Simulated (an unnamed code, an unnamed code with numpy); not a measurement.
# ZnO (zincite): band edges against volume, part 4 of 4

Aim: follow the gap, extrema and masses of ZnO (zincite) with volume.

unnamed code; DFT PBE, scalar-relativistic, plane waves, PAW.

So far, gap on the ground-state mesh (eV): step 2 (run at the given cell) 0.804; step 8 (effective masses, V/V0 1.03) 0.752; step 11 (curvature at the band edges, V/V0 0.97) 0.838; step 14 (curvature at the band edges, V/V0 0.94) 0.882; step 17 (curvature at the band edges, V/V0 0.9) 0.941.

## (19) Bands over the whole zone, V/V0 0.85

The input, input.yaml:

```yaml
crystal:
  lattice:
    - [3.0704733389, 0.0, 0.0]
    - [-1.5352366694, 2.6591079131, 0.0]
    - [0.0, 0.0, 4.9552990506]
  atoms:
    - { symbol: Zn, position: [0.3333333333, 0.6666666667, 0.5000855691] }
    - { symbol: Zn, position: [0.6666666667, 0.3333333333, 8.55691e-05] }
    - { symbol: O, position: [0.6666666667, 0.3333333333, 0.3789244309] }
    - { symbol: O, position: [0.3333333333, 0.6666666667, 0.8789244309] }
kpoints:
  mp_grid: { grid: [9, 9, 6] }
  band_path:
    path:
      - [[0.0, 0.0, 0.0], [0.5, 0.0, 0.0], [0.33333333, 0.33333333, 0.0], [0.0, 0.0, 0.0], [0.0, 0.0, 0.5], [0.5, 0.0, 0.5], [0.33333333, 0.33333333, 0.5], [0.0, 0.0, 0.5]]
      - [[0.5, 0.0, 0.5], [0.5, 0.0, 0.0]]
      - [[0.33333333, 0.33333333, 0.5], [0.33333333, 0.33333333, 0.0]]
    npoints: 8
hamiltonian:
  xc: pbe
scf:
  occupations: { method: gaussian, width: 0.01 }
  n_extra_bands: 10
output:
  eigenvalues: true
  boltztrap: { nscf_kmesh: [18, 18, 8] }
checkpoint:
  read: start.run
  write: ck
  compress: false
  write_wavefunctions: false
  write_every: 100000
```

Command:

```
> dft run input.yaml --threads 4 --pin off --max-ram 8192MiB --backend cpu --events-out ev --progress --plain --runs-dir out
```

Numbers of over 12 decimals in the logs are rounded to 6 here.

The log of the run:

```text
[...]
Crystal: 4 atoms, lattice volume = 40.459 Å³
Basis set: ecut = 420 eV, 785 PW (Γ)
Bands: 28, of which v1, the nominal top of the filled ones, is band 18 counted from 1 (17 counted from 0)
Symmetry: 12 space group operations
[...]
k-points: 48 of 486 (time reversal used)
[...]
--- Band table (eV; the first three rows and the last of 48) ---
  k-point 0: bands = [... 14 lower, 8.9287, 9.7743, 9.9265, 9.9265, 10.9428, 15.7671, 18.6396, 23.6876, ... 6 higher]
  k-point 1: bands = [... 14 lower, 8.9957, 9.2500, 9.8603, 9.8603, 11.5713, 15.4809, 18.8804, 23.6801, ... 6 higher]
  k-point 2: bands = [... 14 lower, 9.1794, 9.1794, 9.6793, 9.6793, 12.6363, 14.7453, 19.5480, 22.1027, ... 6 higher]
  k-point 47: bands = [... 14 lower, 6.7235, 6.7235, 8.3273, 8.3273, 18.1496, 18.1496, 18.6004, 18.6004, ... 6 higher]
[key lines of the parts left out:]
SCF converged after 2 iterations
Free energy (F): -7772.781119 eV
Fermi energy:    10.434695 eV
```

Elapsed: 6.3 s, on 4 threads of Arm Neoverse V1, shared host; peak memory 0.37 GiB; 24 s of CPU time.

Electronic bands along the path, in eV, zero at the Fermi level of the run; v1 is the highest filled band, c1 the lowest empty one:

```
    point     v4     v3     v2     v1    c1    c2
        Γ  -1.51  -0.66  -0.51  -0.51  0.51  5.33
  halfway  -2.36  -2.29  -1.17  -1.00  3.07  7.35
        M  -3.83  -3.34  -2.07  -1.57  5.97  6.55
  halfway  -4.26  -3.35  -2.41  -1.97  6.76  7.18
        K  -4.28  -2.82  -2.82  -2.65  7.09  8.02
  halfway  -3.06  -2.47  -1.31  -1.31  3.71  7.59
        Γ  -1.51  -0.66  -0.51  -0.51  0.51  5.33
  halfway  -1.36  -1.36  -0.65  -0.65  1.65  4.72
        A  -1.00  -1.00  -1.00  -1.00  3.31  3.31
  halfway  -2.14  -2.14  -1.66  -1.66  4.65  4.65
        L  -2.38  -2.38  -2.21  -2.21  5.44  5.44
  halfway  -3.08  -3.08  -2.13  -2.13  6.29  6.29
        H  -3.71  -3.71  -2.11  -2.11  7.71  7.71
  halfway  -2.27  -2.27  -1.98  -1.98  5.07  5.07
        A  -1.00  -1.00  -1.00  -1.00  3.31  3.31
jump to L  -2.38  -2.38  -2.21  -2.21  5.44  5.44
  halfway  -3.19  -3.03  -1.93  -1.80  5.37  6.21
        M  -3.83  -3.34  -2.07  -1.57  5.97  6.55
jump to H  -3.71  -3.71  -2.11  -2.11  7.71  7.71
  halfway  -4.40  -2.98  -2.46  -2.46  7.32  7.95
        K  -4.28  -2.82  -2.82  -2.65  7.09  8.02
```

The electronic bands as a text plot (rows in eV, shown from -5.4 to 3.3 only):

```
    3.1 |   +                                           +
    2.8 |                  +      +
    2.4 |  +
    2.0 |                        +
    1.7 | +                 +   +
    1.3 |
    0.9 |+                   + +
    0.6 |                     +
    0.2 |
   -0.2 |
   -0.5 |**                  ****
   -0.9 |****              *** * ***                    *
   -1.3 | * ***          ** *   ******                **
   -1.6 |*** *****      *    ****   * *              **    **
   -2.0 | **   *****   *   **    *   ****   **********   *****
   -2.3 |   *     * * *  ****          *****       **         *
   -2.7 |  * *     ***     *      ***       *     *    * *     **
   -3.1 |     **    *   ***       *  **          *   ** * **  *
   -3.4 |   * * ****  *  **                  ** *  **       **
   -3.8 |    * ***     **        *     *       *  *        ***
   -4.2 |     **  ******        *       *        *            ***
   -4.5 |    ** ****  *****    *         ********        *******
   -4.9 |****  **** ** ********            *******       ****** *
   -5.3 |********* **** *******************       ***********  **
         Γ      M    K        Γ   A       L    H       A|L M|H  K
```

The path shows a direct gap of 1.02 eV (valence top at Γ, conduction bottom at Γ).

## (20) Effective masses, V/V0 0.85

input.yaml, the sections that differ from step 19:

```yaml
kpoints:
  mp_grid: { grid: [9, 9, 6] }
output:
  eigenvalues: true
  eigenstates:
    kpoints:
      - [0.0, 0.0, 0.0]
      - [0.003909448, -0.001954724, 0.0]
      - [0.0, 0.003385681, 0.0]
      - [0.0, 0.0, 0.006309283]
      - [0.002764397, 0.00101184, 0.0]
      - [0.002764397, -0.003776237, 0.0]
      - [0.002764397, -0.001382199, 0.004461337]
      - [0.002764397, -0.001382199, -0.004461337]
      [... 98 more points cut here ...]
# crystal, hamiltonian, scf, checkpoint: as in step 19
```

The log of the run:

```text
[...]
Crystal: 4 atoms, lattice volume = 40.459 Å³
Basis set: ecut = 420 eV, 785 PW (Γ)
Bands: 28, of which v1, the nominal top of the filled ones, is band 18 counted from 1 (17 counted from 0)
Symmetry: 12 space group operations
[...]
k-points: 48 of 486 (time reversal used)
[...]
--- Band table (eV; the first three rows and the last of 48) ---
  k-point 0: bands = [... 14 lower, 8.9287, 9.7743, 9.9265, 9.9265, 10.9428, 15.7671, 18.6396, 23.6876, ... 6 higher]
  k-point 1: bands = [... 14 lower, 8.9957, 9.2500, 9.8603, 9.8603, 11.5713, 15.4809, 18.8804, 23.6801, ... 6 higher]
  k-point 2: bands = [... 14 lower, 9.1794, 9.1794, 9.6793, 9.6793, 12.6363, 14.7453, 19.5480, 22.1027, ... 6 higher]
  k-point 47: bands = [... 14 lower, 6.7235, 6.7235, 8.3273, 8.3273, 18.1496, 18.1496, 18.6004, 18.6004, ... 6 higher]
[key lines of the parts left out:]
SCF converged after 2 iterations
Free energy (F): -7772.781119 eV
Fermi energy:    10.434695 eV
```

Elapsed: 3.8 s, on 4 threads; peak memory 0.37 GiB; 14 s of CPU time.

At V/V0 = 0.85 the gap is 1.02 eV, from Γ to Γ, against 0.94 eV (Γ to Γ) at 0.9.

## (21) The series

This step: DFT PBE, scalar-relativistic, plane waves, PAW (unnamed code with numpy post-processing).

Series, by row:

```
V/V0  pressure (GPa)  gap (eV)  VBM  CBM  electron conductivity mass (m_e)  hole conductivity mass (m_e)
1.06           -2.82    0.7093    Γ    Γ                              0.13                          2.17
1.03            0.74    0.7523    Γ    Γ                             0.137                           2.1
0.97            9.79    0.8379    Γ    Γ                             0.153                          1.96
0.94           15.52    0.8819    Γ    Γ                             0.163                           1.9
 0.9           24.74    0.9415    Γ    Γ                             0.171                          1.83
0.85           39.51     1.016    Γ    Γ                             0.186                          1.74
```

Table of gap by pressure:

```
pressure (GPa)  gap (eV)
          -2.8     0.709
           0.7     0.752
           9.8     0.838
          15.5     0.882
          24.7     0.942
          39.5      1.02
```

## (22) Outcome

| Property | Result |
| --- | --- |
| V/V0, first and last | 1.06 and 0.85 |
| pressure (GPa), first and last | -2.82 and 39.51 |
| gap (eV), first and last | 0.7093 and 1.016 |
| electron conductivity mass (m_e), first and last | 0.13 and 0.186 |
| hole conductivity mass (m_e), first and last | 2.17 and 1.74 |

A parabola through the 4 points from -2.8 to 15.5 GPa with the conduction minimum at Γ gives a gap of 0.74 eV and a slope of 11 meV/GPa at zero pressure. The gap opens with pressure over the whole range. A real crystal may change phase within this range. Semilocal functionals usually give gaps that are too small, and light masses that are too light along with them. Heavy hole masses rest on level differences of a few meV, which the changing plane-wave count disturbs at this cutoff; they can be off by a quarter.

[Launcher and loader lines and one remark on files are left out of these logs.]

[Logs are printed without paths, hosts, clocks, repeated set-up lines and the standing remarks that a program may print on its own settings, such as how far it seeks lower states.]

[Hosts, paths, dates, database ids (printed as entryN), source tags and the programs' standing remarks are cut or masked in the printed files.]
